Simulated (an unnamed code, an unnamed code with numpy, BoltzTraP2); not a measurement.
# MgTe: deformation potentials from strained cells, part 2 of 2

Wanted: volume and shear deformation potentials of MgTe, with elastic constants from the same runs. The cell was relaxed beforehand at this level; its volume lies 4.9 % under that of the starting entry.

unnamed code; DFT LDA, scalar-relativistic, plane waves, PAW.

So far. Step 7 (Strained cell: along z, -0.5 %): The run ends at a pressure of 0.28 GPa. Step 8 (Strained cell: shear along [111], +0.5 %): The run ends at a pressure of 0.01 GPa.

## Step 9: Strained cell: shear along [111], -0.5 %

The same strain reversed: the difference of the two runs gives the linear term.

The cell differs from the one that the last finished run ended in (a 4.154 → 4.113 Å, b 4.154 → 4.113 Å, c 4.154 → 4.113 Å, α 59.3 → 60.7°, β 59.3 → 60.7°, γ 59.3 → 60.7°).

input.yaml reads:

```yaml
crystal:
  lattice:
    - [-0.0292290723, 2.9082926922, 2.9082926922]
    - [2.9082926922, -0.0292290723, 2.9082926922]
    - [2.9082926922, 2.9082926922, -0.0292290723]
  atoms:
    - { symbol: Mg, position: [0.0, 0.0, 0.0] }
    - { symbol: Te, position: [0.5, 0.5, 0.5] }
kpoints:
  mp_grid: { grid: [8, 8, 8] }
hamiltonian:
  xc: lda
scf:
  occupations: { method: gaussian, width: 0.01 }
  n_extra_bands: 6
output:
  forces: true
  stress: true
  eigenvalues: true
  eigenstates:
    kpoints:
      - [0.0, 0.5, 0.5]
      - [0.5, 0.0, 0.5]
      - [0.5, 0.5, 0.0]
      - [0.0, -0.064499168, 0.064499168]
      - [-0.064499168, 0.0, 0.064499168]
      - [-0.064499168, 0.064499168, 0.0]
      - [-0.064499168, -0.128998337, -0.064499168]
      - [-0.064499168, -0.064499168, -0.128998337]
      - [-0.128998337, -0.064499168, -0.064499168]
  write_potential: true
  volumetric_format: npy
```

The run is started by

```bash
> dft run input.yaml --threads 2 --pin off --max-ram 5120MiB --backend cpu --events-out ev --progress --plain --runs-dir out
```

Numbers of over 12 decimals in the logs are rounded to 6 here.

Log:

```text
[...]
Crystal: 2 atoms, lattice volume = 49.939 Å³
Basis set: ecut = 420 eV, 947 PW (Γ)
Bands: 19, of which v1, the nominal top of the filled ones, is band 13 counted from 1 (12 counted from 0)
Symmetry: 12 space group operations
[...]
k-points: 65 of 512
[...]
k-point 0: bands = [... 9 lower, -3.6877, 8.0408, 8.0408, 8.1933, 10.4204, 14.0313, 14.0313, 14.2592, ... 2 higher]
  k-point 1: bands = [... 9 lower, -3.5498, 6.7872, 7.9476, 8.0730, 11.3147, 13.9170, 14.2315, 14.3909, ... 2 higher]
  k-point 2: bands = [... 9 lower, -3.1720, 4.9559, 7.7501, 7.8516, 11.5940, 13.4826, 13.5661, 14.7554, ... 2 higher]
  k-point 64: bands = [... 9 lower, -2.4045, 3.0017, 7.4599, 7.4599, 11.1542, 12.4453, 12.4453, 14.1500, ... 2 higher]
[key lines of the parts left out:]
SCF converged after 6 iterations
Free energy (F): -8730.496606 eV
Fermi energy:    8.335880 eV
P = ⅓ Tr σ = 0.0088 GPa (0.088 kbar)
```

Run time: 1.7 s. Hardware: 2 threads of Intel Xeon Platinum 8375C at 2.90GHz (Ice Lake), shared host; peak memory 0.4 GiB.

From the run's Fermi level; bands 1 to 13 are filled. Levels at the listed points:

```csv
k1,k2,k3,band 11 (eV),band 12 (eV),band 13 (eV),band 14 (eV),band 15 (eV),band 16 (eV)
0,0.5,0.5,-4.598,-2.251,-2.123,0.143,2.705,10.01
0.5,0,0.5,-4.598,-2.251,-2.123,0.143,2.705,10.01
0.5,0.5,0,-4.598,-2.251,-2.123,0.143,2.705,10.01
0,-0.0645,0.0645,-1.196,-0.5117,-0.1791,2.875,5.437,5.934
-0.0645,0,0.0645,-1.196,-0.5117,-0.1791,2.875,5.437,5.934
-0.0645,0.0645,0,-1.196,-0.5117,-0.1791,2.875,5.437,5.934
-0.0645,-0.129,-0.0645,-1.128,-0.4789,-0.2877,2.85,5.496,5.831
-0.0645,-0.0645,-0.129,-1.128,-0.4789,-0.2877,2.85,5.496,5.831
-0.129,-0.0645,-0.0645,-1.128,-0.4789,-0.2877,2.85,5.496,5.831
```

The run ends at a pressure of 0.01 GPa.

## Step 10: Deformation potentials

Levels of different cells share no zero. Differences between bands need none; single edges are taken against the potential at the nuclei and a deep semicore band.

This step: DFT LDA, scalar-relativistic, plane waves, PAW (unnamed code with numpy post-processing).

This step gave:

```yaml
bulk_modulus: 53.1 GPa
conduction_volume_potential: 0.354 eV, from the deepest semicore band
valence_volume_potential: 0.916 eV, from the deepest semicore band
c11: 105.6 GPa
c12: 26.8 GPa
c44: 32.7 GPa
u_of_the_x_valleys: 5.715 eV, Herring-Vogt Xi_u of that conduction valley
effective_acoustic_potentials: 3.92 eV, electrons, as the scattering model takes them: the volume part, with a shear part where a uniaxial potential or b and d were obtained; below cubic symmetry the r.m.s. over the strain directions that were run, each counted once
volume_deformation_potential_of_the_gap: -0.561 eV, dE_gap/dlnV
pressure_coefficient_of_the_gap: 10.6 meV/GPa
```

Central differences at +-0.005; hydro per unit volume strain; trig: xy = yz = xz; mean over a degenerate set; potential at the nuclei: smooth potential under a Gaussian of 0.2 Å, mean over atoms; neither reference gives absolute potentials. Deformation, by row:

```csv
strain,band,point,kx (Å⁻¹),ky (Å⁻¹),kz (Å⁻¹),"dE/d(strain), from the electrostatic potential at the nuclei (eV)",the same from the deepest semicore band (eV),lowest branch less the mean (eV),highest branch less the mean (eV)
hydro,conduction,X,-1.075,0,0,-0.986,0.354,-,-
hydro,valence,Γ-K 0.17,0,0.139,-0.139,-0.424,0.916,-,-
zz,conduction,X,-1.075,0,0,-2.885,-1.551,-,-
zz,conduction,X,0,0,-1.075,2.83,4.164,-,-
zz,valence,Γ-K 0.17,0,0.139,-0.139,0.384,1.719,-,-
zz,valence,Γ-K 0.17,0.139,-0.139,0,-2.032,-0.697,-,-
trig,conduction,X,-1.075,0,0,0.003,0.002,-,-
trig,valence,Γ-K 0.17,0,0.139,-0.139,-9.106,-9.107,-,-
trig,valence,Γ-K 0.17,-0.139,0,-0.139,9.821,9.82,-,-
```

One per cent more volume, by uniform scaling, moves the gap of 0.39 eV by -6 meV.

## Step 11: What came out

```yaml
bulk_modulus: 53.1 GPa
conduction_volume_potential: 0.354 eV, from the deepest semicore band
valence_volume_potential: 0.916 eV, from the deepest semicore band
c11: 105.6 GPa
c12: 26.8 GPa
c44: 32.7 GPa
u_of_the_x_valleys: 5.715 eV, Herring-Vogt Xi_u of that conduction valley
effective_acoustic_potentials: 3.92 eV, electrons, as the scattering model takes them: the volume part, with a shear part where a uniaxial potential or b and d were obtained; below cubic symmetry the r.m.s. over the strain directions that were run, each counted once
volume_deformation_potential_of_the_gap: -0.561 eV, dE_gap/dlnV
pressure_coefficient_of_the_gap: 10.6 meV/GPa
```

**Reading.** The gap changes by -0.56 eV per unit of uniform volume strain, and by 11 meV per GPa of hydrostatic pressure. Uniform shrinking of the cell opens the gap. A stretch along a cube axis splits the equivalent conduction valleys, which repopulates them and changes the conductivity mass. Differences between bands need no reference. Shifts of a single edge depend on the reference, and neither one used here is absolute. Spin–orbit coupling is left out, which can shift and split bands of the heavier elements.

[Launcher and loader lines and one remark on files are left out of these logs.]

[Logs are printed without paths, hosts, clocks, repeated set-up lines and the standing remarks that a program may print on its own settings, such as how far it seeks lower states.]

[Hosts, paths, dates, database ids (printed as entryN), source tags and the programs' standing remarks are cut or masked in the printed files.]
